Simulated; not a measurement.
## Debugging a many-body input for Sr2Nb2O7 (Cmc2_1)

Aim: the G0W0 gap of Sr2Nb2O7 (Cmc2_1). The first input has a fault.

Main program and level: unnamed code; G0W0 on LDA, plane waves, PAW.

**1. Starting point**

It takes space group Cmc2_1 (No. 36, orthorhombic). The conventional cell has a = 3.933 Å, b = 26.726 Å, c = 5.683 Å, α = 90.00°, β = 90.00°, γ = 90.00°. Sr has 12 O at 2.54 to 2.98 Å nearest. Nearest to Sr lie 7 O at 2.44 to 3.03 Å. Nearest to Nb lie 6 O at 1.83 to 2.23 Å. Nb has 6 O at 1.84 to 2.19 Å nearest. Nearest to O lie 2 Nb at 1.95 to 2.07 Å and 2 Sr at 2.54 Å. O has 1 Nb at 1.83 Å and 3 Sr at 2.51 to 2.65 Å nearest. Farther neighbours and most contacts between anions are not listed.

Geometry: measured cell, ions relaxed with LDA. The runs that relaxed it are not among those shown. The default PAW set here is soft_2. Its files were made with PBE.

**2. First try**

Input file input.yaml:

```yaml
crystal:
  lattice:
    - [1.9665, -13.363, 0.0]
    - [1.9665, 13.363, 0.0]
    - [0.0, 0.0, 5.683]
  atoms:
    - { symbol: Sr, position: [0.5521877735, 0.4478122265, 0.5350979701] }
    - { symbol: Sr, position: [0.4478122265, 0.5521877735, 0.0350979701] }
    - { symbol: Sr, position: [0.2884570159, 0.7115429841, 0.4875494494] }
    - { symbol: Sr, position: [0.7115429841, 0.2884570159, 0.9875494494] }
    - { symbol: Nb, position: [0.1606484813, 0.8393515187, 0.5150898079] }
    - { symbol: Nb, position: [0.8393515187, 0.1606484813, 0.0150898079] }
    - { symbol: Nb, position: [0.9434264842, 0.0565735158, 0.5349215033] }
    - { symbol: Nb, position: [0.0565735158, 0.9434264842, 0.0349215033] }
    - { symbol: O, position: [0.0935471133, 0.9064528867, 0.3315407553] }
    - { symbol: O, position: [0.9064528867, 0.0935471133, 0.8315407553] }
    - { symbol: O, position: [0.2020724294, 0.7979275706, 0.2582045411] }
    - { symbol: O, position: [0.7979275706, 0.2020724294, 0.7582045411] }
    - { symbol: O, position: [0.5473132226, 0.4526867774, 0.0581390819] }
    - { symbol: O, position: [0.4526867774, 0.5473132226, 0.5581390819] }
    - { symbol: O, position: [0.9940311537, 0.0059688463, 0.2826369759] }
    - { symbol: O, position: [0.0059688463, 0.9940311537, 0.7826369759] }
    - { symbol: O, position: [0.8925161746, 0.1074838254, 0.3171551388] }
    - { symbol: O, position: [0.1074838254, 0.8925161746, 0.8171551388] }
    - { symbol: O, position: [0.3501854685, 0.6498145315, 0.0412420124] }
    - { symbol: O, position: [0.6498145315, 0.3501854685, 0.5412420124] }
    - { symbol: O, position: [0.7875113644, 0.2124886356, 0.234822764] }
    - { symbol: O, position: [0.2124886356, 0.7875113644, 0.734822764] }
kpoints:
  mp_grid: { grid: [4, 4, 2] }
hamiltonian:
  xc: lda
scf:
  occupations: { method: fixed }
gw:
  n_empty_bands: 315
  ecut_chi: 60
  qp_bands: [v4, c4]
  qp_kpoints: band_edges
  screening: { model: contour_deformation }
magnetization:
  spin_polarized: true
```

Started as:

```sh
> dft run input.yaml --threads 24 --pin off --max-ram 82944MiB --backend cuda --events-out ev --progress --plain --runs-dir out --devices 1 --max-vram 78GiB
```

Numbers of over 12 decimals in the logs are rounded to 6 here.

Log:

```text
Error: gw: with magnetization.spin_polarized: true — the χ₀/Σ pipeline is wired for the unpolarised channel only — the per-channel sum is not implemented; use an unpolarised deck
```

It took 0.03 s on 24 threads of Arm Neoverse V2, shared host; peak memory 0.018 GiB.

**What went wrong?**

The input was rejected at the start.

The program's message: “Error: gw: with magnetization.spin_polarized: true — the χ₀/Σ pipeline is wired for the unpolarised channel only — the per-channel sum is not implemented; use an unpolarised deck”

The fault: spin polarisation. The physics allows it, but this program's G0W0 serves unpolarised insulators alone.

**3. A better input**

Now the one-shot GW correction: screening in the RPA, then the self-energy of the levels asked for.

Changes to input.yaml since step 2:

```diff
@@ -35,4 +35,4 @@
 gw:
-  n_empty_bands: 315
-  ecut_chi: 60
+  n_empty_bands: 414
+  ecut_chi: 72
   qp_bands: [v4, c4]
@@ -40,3 +40 @@
   screening: { model: contour_deformation }
-magnetization:
-  spin_polarized: true
```

Log:

```text
GPUs: using 1 of 1 available (devices: 1).
[...]
Crystal: 22 atoms, lattice volume = 298.680 Å³
Basis set: ecut = 420 eV, 5889 PW (Γ)
Bands: 110, of which v1, the nominal top of the filled ones, is band 88 counted from 1 (87 counted from 0)
Symmetry: 4 space group operations
[...]
k-points: 14 of 32
[...]
SCF iter   1: F=—  HF=-39353.000056 eV  |F-HF|=—  |Δ(HF+E_count)|=         —  Δρ=1.81e-2  dr2=1.01e0  ethr=1.77e-3  ⟨swp⟩=5.0  Hψ=6099  notcnv=0  defer=276
[...]
SCF iter   6: F=—  HF=-39352.785454 eV  |F-HF|=—  |Δ(HF+E_count)|=   2.19e-6  Δρ=1.23e-4  dr2=6.75e-5  ethr=1.50e-7  ⟨swp⟩=2.1  Hψ=2417  notcnv=0  defer=271
[...]
SCF iter   9: F=—  HF=-39352.785446 eV  |F-HF|=—  |Δ(HF+E_count)|=   7.60e-8  Δρ=1.08e-5  dr2=4.02e-7  ethr=1.76e-9  ⟨swp⟩=2.0  Hψ=2021  notcnv=0  defer=239
[...]
NSCF: frozen V_eff on 14 k-points
[...]
SCF converged after 11 iterations
[...]
6    92     12.6719   -14.0741    -5.0000   -20.7575  0.7666    14.4111    14.3553  root
     7    85      7.8714   -25.6446     4.7375   -20.7719  0.7418     7.7358     7.7361  root
     7    86      7.8714   -25.6446     4.7375   -20.7719  0.7418     7.7358     7.7361  root
     7    87      8.0333   -25.7319     4.7636   -20.8714  0.7422     7.9363     7.9365  root
     7    88      8.0333   -25.7319     4.7636   -20.8714  0.7422     7.9363     7.9365  root
     7    89     12.4450   -14.5022    -4.6379   -20.8310  0.7730    14.1846    14.1359  root
     7    90     12.4450   -14.5022    -4.6379   -20.8310  0.7730    14.1846    14.1359  root
     7    91     12.7458   -14.8157    -4.9276   -21.4243  0.7596    14.4864    14.4268  root
[...]
13    89     11.0974   -13.9813    -4.2814   -19.8136  0.7836    12.6803    12.6483  root
    13    90     11.0974   -13.9813    -4.2814   -19.8136  0.7836    12.6803    12.6483  root
    13    91     11.7062   -13.9543    -4.4309   -19.9979  0.7804    13.3574    13.3189  root
    13    92     11.7062   -13.9543    -4.4309   -19.9979  0.7804    13.3574    13.3189  root
```

Elapsed: 28 s, on 1 × NVIDIA GB200 (shared by 2 runs) with 24 threads; peak memory 2.6 GiB.

Numbers from this step:

| Quantity | Value |
| --- | --- |
| bands summed | 502 |
| RPA ε∞ on this mesh (eigenvalues) | 4.438, 4.908, 4.939 |
| plane waves in the screening matrix | 407 |
| q-points in the mesh | 32 |
| G0W0 gap on the mesh | 4.273 eV |
| k of the valence top | 0, -0.5, 0 |
| k of the conduction bottom | 0, 0, 0 |
| starting gap on the mesh | 2.652 eV |
| Z at the valence top | 0.7428 |
| Z at the conduction bottom | 0.7904 |
| least direct G0W0 gap on the computed points | 4.418 eV |

The gap on the mesh goes from 2.65 eV to 4.27 eV, a correction of +1.62 eV. Between the two edge states, bare exchange in place of the xc potential would open the gap by 10.68 eV, and correlation takes back 9.05 eV.

**4. Summary of results**

```
first try  : refused after 0.03 s
better run : G0W0 gap on the mesh 4.27 eV (4×4×2 mesh, 414 empty bands, screening to 72 eV)
```

In words: The second run differs in: empty bands, screening cutoff (eV) and spin polarised. Bands and cutoff are finite, so the gap is not at the basis limit. The miss can reach some tenths of an eV and take either sign; the mesh is an error of its own. The 4×4×2 mesh is coarse for this cell (its supercell is 11 Å along the shortest edge). The RPA ε∞ on it, from the LDA start, is 4.44, 4.91 and 4.94; such meshes misread the long-range screening, most where the gap is narrow. The many-body steps are scalar-relativistic: spin-orbit coupling is not in them.

[Paths, hosts, dates, memory and timing lines, banners, echoed tables and standing remarks are left out of the program output.]

[Logs are printed without paths, hosts, clocks, repeated set-up lines and the standing remarks that a program may print on its own settings, such as how far it seeks lower states.]

[Runs of the session that timed out or met a known fault of the program may be left out.]

[Cells called generated may have been cut or substituted from an entry of the Crystallography Open Database or the Materials Project.]

[Hosts, paths, dates, database ids (printed as entryN), source tags and the programs' standing remarks are cut or masked in the printed files.]
